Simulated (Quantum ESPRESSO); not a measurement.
# Phonon transport in ZnS (F-43m) with pw.x and phono3py, part 4 of 5

How well does the lattice of ZnS conduct heat, and how do the transport settings change the answer?

Experimental results on record:
- thermal conductivity 27 W/m/K near room temperature (given in “Combining the AFLOW GIBBS and Elastic Libraries to efficiently and robustly screen thermo-mechanical properties of solids”, 2017, arXiv:1611.05714)

Quantum ESPRESSO 7.5; DFT LDA, scalar-relativistic, plane waves, GBRV ultrasoft pseudopotentials.

So far. Step 3 (Finding the static equilibrium): After the last step pw.x solved the final cell once more on a basis chosen for it, which moves the energy without moving the atoms. Step 4 (Ground state at this cell): On a basis chosen for the relaxed cell the pressure is 0.08 GPa, small enough for phonons. The relaxed cell has a = 5.292 Å (conventional setting).

The database entry behind the starting cell differs from later determinations by our own check (about 0.1 % short), so it need not match the best structure at ambient conditions.

## Step 5: Born charges and dielectric tensor

In a polar crystal the Born charges and ε∞ give the long-range dipole term that a finite supercell misses. They are those of this k-mesh and were not tested on a denser one; where the gap is small they converge slowly, and the LO modes with them.

ph.in

```
phonons
&inputph
   prefix = 'x'
   outdir = './tmp'
   fildyn = 'x.dyn'
   tr2_ph = 1.0d-18
   epsil = .true.
/
0.000000000 0.000000000 0.000000000
```

scf.in

```
&control
   calculation = 'scf'
   prefix = 'x'
   outdir = './tmp'
   pseudo_dir = './pseudo'
   tprnfor = .true.
   tstress = .true.
/
&system
   ibrav = 0
   nat = 2
   ntyp = 2
   ecutwfc = 45.0
   ecutrho = 270.0
   occupations = 'fixed'
   nbnd = 15
/
&electrons
   conv_thr = 1.0d-12
   mixing_beta = 0.7
   electron_maxstep = 100
/
ATOMIC_SPECIES
 Zn     65.3800  Zn.upf
 S      32.0600  S.upf
CELL_PARAMETERS angstrom
     0.000000000    2.646000000    2.646000000
     2.646000000    0.000000000    2.646000000
     2.646000000    2.646000000    0.000000000
ATOMIC_POSITIONS crystal
 Zn     0.250000000   0.250000000   0.250000000
 S      0.000000000   0.000000000   0.000000000
K_POINTS automatic
 12 12 12 0 0 0
```

Command:

```
> OMP_NUM_THREADS=1 mpirun -n 8 ph.x -nk 8 -in ph.in > ph.out
```

The program printed:

```text
[banner, memory and clock lines left out]
Program PHONON v.7.5

     ./tmp/x.save/

     IMPORTANT: XC functional enforced from input :
     Exchange-correlation= PZ
                           (   1   1   0   0   0   0   0)
     Any further DFT definition will be discarded
     Please, verify this is what you really want

     G-vector sticks info

     Reading collected, re-writing distributed wavefunctions in ./tmp/

     Number and degeneracy of irreps per q-point
       N         xq(1)         xq(2)         xq(3)   N irreps
       1   0.000000000   0.000000000   0.000000000       2
        3   3

     Calculation of q =    0.0000000   0.0000000   0.0000000

     phonons

     bravais-lattice index     =            0
     lattice parameter (alat)  =       7.0714  a.u.
     unit-cell volume          =     250.0323 (a.u.)^3
     number of atoms/cell      =            2
     number of atomic types    =            2
     kinetic-energy cut-off    =      45.0000  Ry
     charge density cut-off    =     270.0000  Ry
     convergence threshold     =      1.0E-18
     beta                      =       0.7000
     number of iterations used =            4
     Exchange-correlation= PZ
                           (   1   1   0   0   0   0   0)

     celldm(1)=    7.07137  celldm(2)=    0.00000  celldm(3)=    0.00000
     celldm(4)=    0.00000  celldm(5)=    0.00000  celldm(6)=    0.00000

     crystal axes: (cart. coord. in units of alat)
               a(1) = (  0.0000  0.7071  0.7071 )
               a(2) = (  0.7071  0.0000  0.7071 )
               a(3) = (  0.7071  0.7071  0.0000 )

     reciprocal axes: (cart. coord. in units 2 pi/alat)
               b(1) = ( -0.7071  0.7071  0.7071 )
               b(2) = (  0.7071 -0.7071  0.7071 )
               b(3) = (  0.7071  0.7071 -0.7071 )

     Atoms inside the unit cell:

     Cartesian axes

     site n.  atom      mass           positions (alat units)
        1  Zn     65.3800   tau(    1) = (    0.35355    0.35355    0.35355  )
        2  S      32.0600   tau(    2) = (    0.00000    0.00000    0.00000  )

     Computing dynamical matrix for
                    q = (   0.0000000   0.0000000   0.0000000 )

     25 Sym.Ops. (with q -> -q+G )

     G cutoff =  341.9884  (  18763 G-vectors)     FFT grid: ( 40, 40, 40)
     G cutoff =  227.9923  (  10081 G-vectors)  smooth grid: ( 32, 32, 32)
     number of k points=    72
                       cart. coord. in units 2pi/alat
        k(    1) = (   0.0000000   0.0000000   0.0000000), wk =   0.0011574
        k(    2) = (   0.0589256   0.0589256  -0.0589256), wk =   0.0092593
        k(    3) = (   0.1178511   0.1178511  -0.1178511), wk =   0.0092593
        k(    4) = (   0.1767767   0.1767767  -0.1767767), wk =   0.0092593
        k(    5) = (   0.2357023   0.2357023  -0.2357023), wk =   0.0092593
        k(    6) = (   0.2946278   0.2946278  -0.2946278), wk =   0.0092593
        k(    7) = (  -0.3535534  -0.3535534   0.3535534), wk =   0.0046296
        k(    8) = (   0.1178511   0.0000000  -0.0000000), wk =   0.0069444
        k(    9) = (   0.1767767   0.0589256  -0.0589256), wk =   0.0277778
        k(   10) = (   0.2357023   0.1178511  -0.1178511), wk =   0.0277778
        k(   11) = (   0.2946278   0.1767767  -0.1767767), wk =   0.0277778
        k(   12) = (   0.3535534   0.2357023  -0.2357023), wk =   0.0277778
        k(   13) = (  -0.2946278  -0.4124790   0.4124790), wk =   0.0277778
        k(   14) = (  -0.2357023  -0.3535534   0.3535534), wk =   0.0277778
        k(   15) = (  -0.1767767  -0.2946278   0.2946278), wk =   0.0277778
        k(   16) = (  -0.1178511  -0.2357023   0.2357023), wk =   0.0277778
[...]
k(   65) = (  -0.2357023  -0.4714045   0.7071068), wk =   0.0277778
        k(   66) = (  -0.1767767  -0.4124790   0.6481812), wk =   0.0555556
        k(   67) = (  -0.1178511  -0.3535534   0.5892557), wk =   0.0277778
        k(   68) = (  -0.1178511  -0.4714045   0.7071068), wk =   0.0277778
        k(   69) = (  -0.0589256  -0.4124790   0.6481812), wk =   0.0555556
        k(   70) = (   0.0000000  -0.3535534   0.5892557), wk =   0.0277778
        k(   71) = (  -0.7071068   0.2357023   0.0000000), wk =   0.0138889
        k(   72) = (  -0.7071068   0.3535534   0.0000000), wk =   0.0069444

     PseudoPot. # 1 for Zn read from file:
     ./pseudo/Zn.upf
     Pseudo is Ultrasoft, Zval = 20.0
     Using radial grid of  943 points,  6 beta functions with:
                l(1) =   0
                l(2) =   0
                l(3) =   1
                l(4) =   1
                l(5) =   2
                l(6) =   2
     Q(r) pseudized with  8 coefficients,  rinner =    1.100   1.100   1.100
                                                       1.100   1.100

     PseudoPot. # 2 for S  read from file:
     ./pseudo/S.upf
     Pseudo is Ultrasoft + core correction, Zval =  6.0
     Using radial grid of  907 points,  6 beta functions with:
                l(1) =   0
                l(2) =   0
                l(3) =   1
                l(4) =   1
                l(5) =   2
                l(6) =   2
     Q(r) pseudized with  8 coefficients,  rinner =    1.300   1.300   1.300
                                                       1.300   1.300

     Mode symmetry, T_d (-43m)  point group:

     Electric field:
     Dielectric constant
     Born effective charges as d Force / d E

     Atomic displacements:
     There are    2 irreducible representations

     Representation     1      3 modes -  To be done

     Representation     2      3 modes -  To be done

     Alpha used in Ewald sum =   2.6000

     Electric Fields Calculation

      thresh= 1.000E-02 alpha_mix =  0.700 |ddv_scf|^2 =  1.853E-07

      thresh= 4.305E-05 alpha_mix =  0.700 |ddv_scf|^2 =  1.619E-08

      thresh= 1.272E-05 alpha_mix =  0.700 |ddv_scf|^2 =  1.050E-10

      thresh= 1.025E-06 alpha_mix =  0.700 |ddv_scf|^2 =  1.830E-12

      thresh= 1.353E-07 alpha_mix =  0.700 |ddv_scf|^2 =  8.120E-14

      thresh= 2.850E-08 alpha_mix =  0.700 |ddv_scf|^2 =  1.022E-16

      thresh= 1.011E-09 alpha_mix =  0.700 |ddv_scf|^2 =  5.646E-18

      thresh= 2.376E-10 alpha_mix =  0.700 |ddv_scf|^2 =  9.110E-21

     End of electric fields calculation

          Dielectric constant in cartesian axis

          (       6.193587762      -0.000000000       0.000000000 )
          (      -0.000000000       6.193587762      -0.000000000 )
          (      -0.000000000      -0.000000000       6.193587762 )

          Effective charges (d Force / dE) in cartesian axis without acoustic sum rule applied (asr)

           atom    1  Zn    Mean Z*:        1.89884
      Ex  (        1.89884        0.00000        0.00000 )
      Ey  (        0.00000        1.89884        0.00000 )
      Ez  (        0.00000        0.00000        1.89884 )
           atom    2  S     Mean Z*:       -1.90256
      Ex  (       -1.90256        0.00000        0.00000 )
      Ey  (       -0.00000       -1.90256       -0.00000 )
      Ez  (        0.00000       -0.00000       -1.90256 )

          Effective charges Sum: Mean:       -0.00372
             -0.00372        0.00000        0.00000
              0.00000       -0.00372       -0.00000
              0.00000        0.00000       -0.00372

          Effective charges (d Force / dE) in cartesian axis with asr applied:
           atom    1  Zn    Mean Z*:        1.90070
      E*x (        1.90070        0.00000        0.00000 )
      E*y (        0.00000        1.90070        0.00000 )
      E*z (        0.00000        0.00000        1.90070 )
           atom    2  S     Mean Z*:       -1.90070
      E*x (       -1.90070       -0.00000       -0.00000 )
      E*y (       -0.00000       -1.90070       -0.00000 )
      E*z (       -0.00000       -0.00000       -1.90070 )

     Representation #   1 modes #   1   2   3

     Self-consistent Calculation

      thresh= 1.000E-02 alpha_mix =  0.700 |ddv_scf|^2 =  1.565E-07

      thresh= 3.956E-05 alpha_mix =  0.700 |ddv_scf|^2 =  1.395E-08

      thresh= 1.181E-05 alpha_mix =  0.700 |ddv_scf|^2 =  2.152E-10

      thresh= 1.467E-06 alpha_mix =  0.700 |ddv_scf|^2 =  8.723E-13

      thresh= 9.340E-08 alpha_mix =  0.700 |ddv_scf|^2 =  1.776E-14

      thresh= 1.333E-08 alpha_mix =  0.700 |ddv_scf|^2 =  1.186E-16

      thresh= 1.089E-09 alpha_mix =  0.700 |ddv_scf|^2 =  5.342E-18

      thresh= 2.311E-10 alpha_mix =  0.700 |ddv_scf|^2 =  1.206E-20

     End of self-consistent calculation

     Convergence has been achieved

     Representation #   2 modes #   4   5   6

     Self-consistent Calculation

      thresh= 1.000E-02 alpha_mix =  0.700 |ddv_scf|^2 =  1.113E-05

      thresh= 3.337E-04 alpha_mix =  0.700 |ddv_scf|^2 =  1.165E-07

      thresh= 3.413E-05 alpha_mix =  0.700 |ddv_scf|^2 =  6.546E-09

      thresh= 8.091E-06 alpha_mix =  0.700 |ddv_scf|^2 =  2.591E-10

      thresh= 1.610E-06 alpha_mix =  0.700 |ddv_scf|^2 =  1.659E-12

      thresh= 1.288E-07 alpha_mix =  0.700 |ddv_scf|^2 =  6.156E-15

      thresh= 7.846E-09 alpha_mix =  0.700 |ddv_scf|^2 =  2.549E-16

      thresh= 1.597E-09 alpha_mix =  0.700 |ddv_scf|^2 =  2.784E-18

      thresh= 1.669E-10 alpha_mix =  0.700 |ddv_scf|^2 =  1.163E-20

     End of self-consistent calculation

     Convergence has been achieved

     Number of q in the star =    1
     List of q in the star:
          1   0.000000000   0.000000000   0.000000000

          Dielectric constant in cartesian axis

          (       6.193587762      -0.000000000       0.000000000 )
          (      -0.000000000       6.193587762      -0.000000000 )
          (      -0.000000000      -0.000000000       6.193587762 )

          Effective charges (d Force / dE) in cartesian axis without acoustic sum rule applied (asr)

           atom    1  Zn    Mean Z*:        1.89884
      Ex  (        1.89884        0.00000        0.00000 )
      Ey  (        0.00000        1.89884        0.00000 )
      Ez  (        0.00000        0.00000        1.89884 )
           atom    2  S     Mean Z*:       -1.90256
      Ex  (       -1.90256        0.00000        0.00000 )
      Ey  (       -0.00000       -1.90256       -0.00000 )
      Ez  (        0.00000       -0.00000       -1.90256 )

          Effective charges Sum: Mean:       -0.00372
             -0.00372        0.00000        0.00000
              0.00000       -0.00372       -0.00000
              0.00000        0.00000       -0.00372

          Effective charges (d Force / dE) in cartesian axis with asr applied:
           atom    1  Zn    Mean Z*:        1.90070
      E*x (        1.90070        0.00000        0.00000 )
      E*y (        0.00000        1.90070        0.00000 )
      E*z (        0.00000        0.00000        1.90070 )
           atom    2  S     Mean Z*:       -1.90070
      E*x (       -1.90070       -0.00000       -0.00000 )
      E*y (       -0.00000       -1.90070       -0.00000 )
      E*z (       -0.00000       -0.00000       -1.90070 )

     Diagonalizing the dynamical matrix

     q = (    0.000000000   0.000000000   0.000000000 )

 **************************************************************************
     freq (    1) =      -0.191051 [THz] =      -6.372764 [cm-1]
     freq (    2) =      -0.191051 [THz] =      -6.372764 [cm-1]
     freq (    3) =      -0.191051 [THz] =      -6.372764 [cm-1]
     freq (    4) =       8.799377 [THz] =     293.515617 [cm-1]
     freq (    5) =       8.799377 [THz] =     293.515617 [cm-1]
     freq (    6) =       8.799377 [THz] =     293.515617 [cm-1]
 **************************************************************************

     Mode symmetry, T_d (-43m)  point group:

     freq (   1-   3) =         -6.4  [cm-1]   --> T_2  G_15 P_4   I+R
     freq (   4-   6) =        293.5  [cm-1]   --> T_2  G_15 P_4   I+R
```

Wall time 1.9 min (8 MPI ranks of Arm Neoverse V1, shared host); 15 min of CPU time.

Numbers from this step:

```
Γ frequencies : -6.37, -6.37, -6.37, 293.5, 293.5, 293.5 cm⁻¹ (negative: imaginary)
Γ symmetry    : T_2 G_15 P_4 I+R, T_2 G_15 P_4 I+R, T_2 G_15 P_4 I+R, T_2 G_15 P_4 I+R, T_2 G_15 P_4 I+R, T_2 G_15 P_4 I+R
```

ε∞:

```
6.19 0.00 0.00
0.00 6.19 0.00
0.00 0.00 6.19
```

Born charge (rows field, columns displacement), before the sum rule (e), principal values of the symmetric part by kind of site:

| atom | atoms with these values | low | middle | high | mean |
| --- | --- | --- | --- | --- | --- |
| Zn1 | 1 | 1.90 | 1.90 | 1.90 | 1.90 |
| S2 | 1 | -1.90 | -1.90 | -1.90 | -1.90 |

In full for S2:

```
-1.90  0.00  0.00
 0.00 -1.90  0.00
 0.00  0.00 -1.90
```

The Born charges sum to zero within 0.0037 e; the rest is removed before use. Acoustic frequencies in this log differ from zero by the error of the sum rule, which ph.x does not impose.

(Continued in part 5 of 5.)

[Logs are printed without paths, hosts, clocks, repeated set-up lines and the standing remarks that a program may print on its own settings, such as how far it seeks lower states.]

[Hosts, paths, dates, database ids (printed as entryN), source tags and the programs' standing remarks are cut or masked in the printed files.]

[A step with changed settings may run another functional than the one named; its input shows which.]

[Of the runs on displaced cells, only some may be shown.]
